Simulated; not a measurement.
# CsCu2I3 (Cmcm): band gap by G0W0 on HSE06, part 2 of 2

How far does one-shot GW move the HSE06 gap of CsCu2I3 (Cmcm)?

HSE06, then G0W0 on it, plane waves, PAW. Known limits of the many-body steps: finite bands, screening cutoff and k mesh; no spin-orbit coupling in G0W0; d shells not analysed.

So far. Step 2 (HSE06 levels on the mesh and at listed points): Over mesh and listed points the gap is 3.363 eV, direct, at k = Γ.

In doubt: masses and optical values from hybrid runs of this build are listed as unsure (step 3), which bears on the screening that GW takes from such a start; one-shot GW on d or f shells is unsure (step 3), so the values of those runs are not to be relied on.

## (3) G0W0 on the 2×2×2 mesh

G0W0 replaces the xc potential by a self-energy built once from the orbitals of the start. Levels are corrected in the window of bands that the input names, at points of the mesh.

This step: G0W0 on HSE06, plane waves, PAW.

Contents of input.yaml:

```yaml
crystal:
  lattice:
    - [5.27395, -6.58625, 0.0]
    - [5.27395, 6.58625, 0.0]
    - [0.0, 0.0, 6.09718]
  atoms:
    - { symbol: Cs, position: [0.3278, 0.6722, 0.25] }
    - { symbol: Cs, position: [0.6722, 0.3278, 0.75] }
    - { symbol: Cu, position: [0.851, 0.851, 0.0] }
    - { symbol: Cu, position: [0.149, 0.149, 0.5] }
    - { symbol: Cu, position: [0.149, 0.149, 0.0] }
    - { symbol: Cu, position: [0.851, 0.851, 0.5] }
    - { symbol: I, position: [0.8796, 0.1204, 0.25] }
    - { symbol: I, position: [0.1204, 0.8796, 0.75] }
    - { symbol: I, position: [0.836, 0.598, 0.25] }
    - { symbol: I, position: [0.164, 0.402, 0.75] }
    - { symbol: I, position: [0.598, 0.836, 0.75] }
    - { symbol: I, position: [0.402, 0.164, 0.25] }
kpoints:
  mp_grid: { grid: [2, 2, 2] }
hamiltonian:
  xc: hse06
scf:
  occupations: { method: fixed }
gw:
  n_empty_bands: 447
  ecut_chi: 60
  qp_bands: [v4, c4]
  qp_kpoints: band_edges
  screening: { model: contour_deformation }
```

Started as:

```console
$ dft run input.yaml --threads 24 --pin off --max-ram 82944MiB --backend cuda --events-out ev --progress --plain --runs-dir out --devices 1 --max-vram 78GiB
```

Numbers of over 12 decimals in the logs are rounded to 6 here.

The program printed:

```text
GPUs: using 1 of 1 available (devices: 1).
[...]
Crystal: 12 atoms, lattice volume = 423.578 Å³
Basis set: ecut = 420 eV, 8275 PW (Γ)
Bands: 118, of which v1, the nominal top of the filled ones, is band 98 counted from 1 (97 counted from 0)
Symmetry: 8 space group operations
[...]
k-points: 6 of 8
[...]
SCF iter   1: F=—  HF=-82927.034667 eV  |F-HF|=—  |Δ(HF+E_count)|=         —  Δρ=8.77e-4  dr2=2.78e-3  ethr=1.77e-3  ⟨swp⟩=11.2  Hψ=3441  notcnv=0
[...]
SCF iter   2: F=—  HF=-82927.040067 eV  |F-HF|=—  |Δ(HF+E_count)|=   5.40e-3  Δρ=8.52e-4  dr2=2.03e-3  ethr=1.42e-6  ⟨swp⟩=7.7  Hψ=3201  notcnv=0
[...]
SCF iter   4: F=-82927.040235 eV  HF=-82927.040119 eV  |F-HF|=1.15e-4  |Δ(HF+E_count)|=   1.66e-4  Δρ=1.76e-4  dr2=7.60e-5  ethr=3.66e-7  ⟨swp⟩=3.0  Hψ=1780  notcnv=0
SCF 1 stopped early in 4 iterations: F = -82927.040235 eV  dr2 = 7.60e-5
[...]
Exchange kernel: α = 0.2500, screened, ω = 0.2079 Å⁻¹, Wigner–Seitz truncation, v(0) = 1019.9034 eV·Å³, q-mesh 2×2×2, nearest image of the exchange supercell L = 12.19 Å, pair-density grid 40×40×30, without the augmentation charges, whose exchange is taken in its separable form by FFT convolution over the k-point mesh (sized by the pseudopotential files, 60×60×45 at the most), smooth part of the exact exchange by density-matrix convolution in up to 5.51 GiB of GPU memory as planned if the GPU has room (build and FFT work areas not counted)
Frozen-core exchange: fock
[...]
hybrid outer 1: dexx = +6.929e-2 eV, tail = 5.11e-4 eV
[...]
SCF 3 converged in 4 iterations: F = -82963.023404 eV  dr2 = 4.74e-8
[...]
guard bands above this table: 11 of the run's 118 bands. The solve was not asked for them (output.publish_guard_bands: true or output.eigenvalues: true publishes all)
--- G₀W₀: contour deformation, 6 samples at zero and on the imaginary axis and 1 off it, 8 q-points, 447 empty bands' worth ---
  eigenvalues of the whole cell's RPA ε∞ on this k-mesh (on a slab, of 1 + 4πα/V) = 3.4243, 3.4668, 3.5161; static W/v taken at q = 0 is 0.287657
  bands read: the sum over 545 bands ends inside a degenerate multiplet in 3 slots, whose members it reads at an even weight; the widest, k=1: bands 545 to 546 (counted from 1) at 1/2 each
  gw.qp_kpoints: band_edges: 6 of 6 stored k-points solved, in 1 pass; an edge of the gap read off the rows below is read off those points alone
    ik  band        ε_KS         Σx   Σc(E_QP)       V_xc       Z   E_QP_lin       E_QP  E_QP is
     0    95      4.6969   -28.8102     3.8420   -24.7750  0.7797     4.5032     4.5037  root
     0    96      5.2344   -30.4195     3.8534   -26.4362  0.7826     5.1044     5.1046  root
     0    97      5.2953   -28.1954     3.4620   -24.5863  0.7888     5.1479     5.1482  root
     0    98      5.4656   -30.1653     3.7189   -26.3363  0.7856     5.3554     5.3556  root
     0    99      8.8283    -6.4360    -3.3110   -10.2192  0.8406     9.3025     9.3005  root
     0   100      9.6757    -7.0048    -2.9052   -10.3022  0.8374    10.0693    10.0680  root
     0   101      9.8914    -6.9827    -2.8581   -10.2209  0.8382    10.2728    10.2715  root
     0   102      9.9264    -7.0478    -3.2174   -10.8322  0.8312    10.4964    10.4933  root
     1    95      4.9468   -31.6673     4.1994   -27.3477  0.7754     4.8264     4.8267  root
     1    96      4.9468   -31.6673     4.1994   -27.3477  0.7754     4.8264     4.8267  root
     1    97      4.9781   -31.8894     4.2239   -27.5549  0.7749     4.8674     4.8676  root
     1    98      4.9781   -31.8894     4.2239   -27.5549  0.7749     4.8674     4.8676  root
     1    99      9.5581    -6.7594    -3.3067   -10.6225  0.8340    10.1174    10.1145  root
     1   100      9.5581    -6.7594    -3.3067   -10.6225  0.8340    10.1174    10.1145  root
     1   101      9.8512    -7.3494    -3.3357   -11.3039  0.8311    10.4737    10.4700  root
     1   102      9.8512    -7.3494    -3.3357   -11.3039  0.8311    10.4737    10.4700  root
     2    95      4.6787   -32.2133     4.4215   -27.6464  0.7695     4.5331     4.5334  root
     2    96      4.8805   -29.6906     3.9003   -25.6199  0.7801     4.7098     4.7101  root
     2    97      5.1455   -30.9469     3.9930   -26.8223  0.7796     5.0138     5.0140  root
     2    98      5.3438   -30.0104     3.7446   -26.1453  0.7845     5.2232     5.2234  root
     2    99      9.8667    -7.3682    -3.3966   -11.3488  0.8313    10.4540    10.4506  root
     2   100     10.0419    -7.5280    -3.1296   -11.1820  0.8312    10.5689    10.5663  root
     2   101     10.2010    -7.5630    -3.3632   -11.5783  0.8267    10.8574    10.8531  root
     2   102     10.3358    -8.2802    -3.4893   -12.4944  0.8234    11.0661    11.0607  root
     3    95      4.8994   -33.1937     4.4652   -28.6307  0.7707     4.8015     4.8016  root
     3    96      4.8994   -33.1937     4.4652   -28.6307  0.7707     4.8015     4.8016  root
     3    97      4.9774   -31.8809     4.2199   -27.5434  0.7752     4.8597     4.8599  root
     3    98      4.9774   -31.8809     4.2199   -27.5434  0.7752     4.8597     4.8599  root
     3    99     10.0446    -7.7673    -3.4228   -11.8426  0.8276    10.7014    10.6971  root
     3   100     10.0446    -7.7673    -3.4228   -11.8426  0.8276    10.7014    10.6971  root
     3   101     10.4896    -7.6701    -3.4355   -11.7568  0.8267    11.1452    11.1408  root
     3   102     10.4896    -7.6701    -3.4355   -11.7568  0.8267    11.1452    11.1408  root
     4    95      4.5292   -33.0718     4.6481   -28.2838  0.7651     4.3890     4.3893  root
     4    96      4.6337   -28.1450     3.7488   -24.1778  0.7808     4.4148     4.4154  root
     4    97      5.1584   -30.9060     3.9780   -26.7969  0.7796     5.0271     5.0273  root
     4    98      5.1906   -31.0022     3.9827   -26.8911  0.7802     5.0620     5.0623  root
     4    99     10.1450    -7.6471    -3.5286   -11.8950  0.8253    10.8695    10.8643  root
     4   100     10.2054    -7.1388    -3.3331   -11.0236  0.8321    10.7602    10.7571  root
     4   101     10.4031    -6.7006    -3.1777   -10.2897  0.8355    10.8161    10.8144  root
     4   102     10.4068    -6.8457    -3.4253   -10.8915  0.8280    11.0312    11.0272  root
     5    95      4.8826   -31.2519     4.1536   -26.9643  0.7759     4.7484     4.7487  root
     5    96      4.8826   -31.2519     4.1536   -26.9643  0.7759     4.7484     4.7487  root
     5    97      5.0138   -32.7796     4.3408   -28.3332  0.7736     4.9081     4.9083  root
     5    98      5.0138   -32.7796     4.3408   -28.3332  0.7736     4.9081     4.9083  root
     5    99     10.7010    -7.0136    -3.4942   -11.1591  0.8278    11.3567    11.3522  root
     5   100     10.7010    -7.0136    -3.4942   -11.1591  0.8278    11.3567    11.3522  root
     5   101     10.8478    -6.1486    -3.3378    -9.9868  0.8307    11.3508    11.3482  root
     5   102     10.8478    -6.1486    -3.3378    -9.9868  0.8307    11.3508    11.3482  root
```

The job ended after 31 s (1 × NVIDIA GB200 (shared by 2 runs) with 24 threads of Arm Neoverse V2, shared host; peak memory 2.8 GiB; 2.1 min of CPU time).

This step gave:

* bands summed: 545
* RPA ε∞ on this mesh (eigenvalues): 3.424, 3.467, 3.516
* plane waves in the screening matrix: 461
* q-points in the mesh: 8
* G0W0 gap over the corrected points: 3.945 eV
* k of the valence top: 0, 0, 0
* k of the conduction bottom: 0, 0, 0
* starting gap on the mesh: 3.363 eV
* Z at the valence top: 0.7856
* Z at the conduction bottom: 0.8406
* least direct G0W0 gap over the corrected points: 3.945 eV

Over all 6 irreducible mesh points the G0W0 gap is 3.945 eV, direct, at k = Γ. The HSE06 gap of this run on the mesh is 3.363 eV. The two states that bound the G0W0 gap lie that far apart at the start, so the correction of the gap is 3.945 − 3.363 = +0.582 eV.

Labels follow the order of the start: v1 is the top filled band, c1 the lowest empty one; levels that stay degenerate share a row, the window can cut a multiplet, doubted levels are not marked in this list, bands outside the window were not corrected, and the list may be a part of the corrected levels. The levels before and after the correction (eV, zero at the valence-band top of each column):

```csv
,conduction bottom,valence top
HSE06,3.36,0.00
G0W0,3.94,0.00
```

|  | level | occupation | energy (eV) |
| --- | --- | --- | --- |
| HSE06 | Γ v4 | 2 | -0.769 |
| HSE06 | Γ v3 | 2 | -0.231 |
| HSE06 | Γ v2 | 2 | -0.170 |
| HSE06 | Γ v1 | 2 | 0.000 |
| HSE06 | Γ c1 | 0 | 3.363 |
| HSE06 | Γ c2 | 0 | 4.210 |
| HSE06 | Γ c3 | 0 | 4.426 |
| HSE06 | Γ c4 | 0 | 4.461 |
| G0W0 | Γ v4 | 2 | -0.852 |
| G0W0 | Γ v3 | 2 | -0.251 |
| G0W0 | Γ v2 | 2 | -0.207 |
| G0W0 | Γ v1 | 2 | 0.000 |
| G0W0 | Γ c1 | 0 | 3.945 |
| G0W0 | Γ c2 | 0 | 4.712 |
| G0W0 | Γ c3 | 0 | 4.916 |
| G0W0 | Γ c4 | 0 | 5.138 |

The parts of the quasiparticle energy for the two states that bound the G0W0 gap, in eV on the run's own scale (QP = start + Σx + Σc − Vxc, with Σc at the quasiparticle energy):

```
             edge  k  band  start       Σx      Σc      Vxc      Z     QP
      valence top  Γ    98  5.466  −30.165   3.719  −26.336  0.786  5.356
conduction bottom  Γ    99  8.828   −6.436  −3.311  −10.219  0.841  9.300
```

For a hybrid start, Vxc holds its share of exact exchange.

## (4) The runs together

Each gap is the least one over the points named; times are wall times on shared hosts, not benchmarks. A G0W0 time includes the run's own self-consistent start. Runs with listed points see these and the mesh alone, so an edge that moves elsewhere is missed.

```csv
level,mesh,"files, cutoff","bands summed, screening",points,gap (eV),valence top,conduction bottom,least direct gap (eV),time
HSE06,2×2×2,"soft_2 PAW, 420 eV",-,mesh and listed points,3.363,Γ,Γ,3.363,13 s
G0W0@HSE06,2×2×2,"soft_2 PAW, 420 eV","545, 60 eV",all 6 irreducible mesh points,3.945,Γ,Γ,3.945,31 s
```

## (5) What came out

| Property | Result |
| --- | --- |
| HSE06 gap over mesh and listed points | 3.363 eV, direct, at k = Γ |
| G0W0@HSE06 gap over all 6 irreducible mesh points | 3.945 eV, direct, at k = Γ |
| GW settings | 2×2×2 mesh, 447 empty bands, screening to 60 eV |
| known limits | finite bands, screening cutoff and k mesh; no spin-orbit coupling in G0W0; d shells not analysed |

Over all 6 irreducible mesh points the G0W0 gap is 3.945 eV, direct, at k = Γ. The HSE06 gap of this run on the mesh is 3.363 eV. The two states that bound the G0W0 gap lie that far apart at the start, so the correction of the gap is 3.945 − 3.363 = +0.582 eV. The valence state moves by 5.356 − 5.466 = −0.110 eV and the conduction state by 9.300 − 8.828 = +0.472 eV, on the run's own scale; how far single levels stand from their limit in bands is not shown. Both edges that HSE06 shows over mesh and listed points lie at k points where levels were corrected. Levels at other points were not corrected, so a lower G0W0 gap elsewhere in the zone is not ruled out. No second run with other bands and screening cutoff is shown, so the distance to the basis limit is not known. On another start, G0W0@r2SCAN runs of this series (2×2×2 mesh, soft_2 PAW; not shown as steps) give 4.373 eV with 256 bands and 30 eV, 3.629 eV with 545 bands and 60 eV and 3.354 eV with 1059 bands and 100 eV. G0W0 on other starts in this series, not shown as steps and not all at these settings: 3.629 eV on r2SCAN (2×2×2, soft_2 PAW, 545 bands, 60 eV) and 4.192 eV on PBE0 (2×2×2, soft_2 PAW, 545 bands, 60 eV). Two runs of this series at another level, not shown as steps, test spin-orbit coupling. r2SCAN+SOC against r2SCAN: 2.407 − 2.497 = −0.090 eV, with the same mesh, set of files (read in its fully relativistic form for the spin-orbit run) and cutoff, and both edges at the same k points. The spin-orbit run sees mesh and listed points alone, so its gap is an upper bound: the coupling can move an edge off these points, and the change over the zone, its sign included where it is small, is not known. What spin-orbit coupling does to the G0W0 levels was not computed, so no sum with the G0W0 gap is formed. The G0W0 runs are scalar-relativistic. One-shot GW is known to converge slowly in bands for compounds with shallow d shells. The cell holds Cu; the filling of the d shell and its place against the gap were not analysed here. No pair of G0W0 runs that differ in the mesh alone is shown (2×2×2 is a supercell whose nearest images lie 12 Å apart), so the error from the mesh is not known here. G0W0 is shown with one set of atomic data (soft_2 PAW), so the error from the files is not known here.

[Paths, hosts, dates, memory and timing lines, banners, echoed tables and standing remarks are left out of the program output.]

[Logs are printed without paths, hosts, clocks, repeated set-up lines and the standing remarks that a program may print on its own settings, such as how far it seeks lower states.]

[Runs of the session that timed out or met a known fault of the program may be left out.]

[Cells called generated may have been cut or substituted from an entry of the Crystallography Open Database or the Materials Project.]

[Hosts, paths, dates, database ids (printed as entryN), source tags and the programs' standing remarks are cut or masked in the printed files.]

[Where an RPA ε∞ is given, it is that of the G0W0 mesh and is not shown converged in it. Names of k-points follow the symmetry that the program found, which can be lower than the space group named. Band edges on a path are those of the sampled points; other points can move an edge, and change direct to indirect where valleys lie close.]

[Hybrid gaps are those of their k-mesh and are not shown converged in it.]
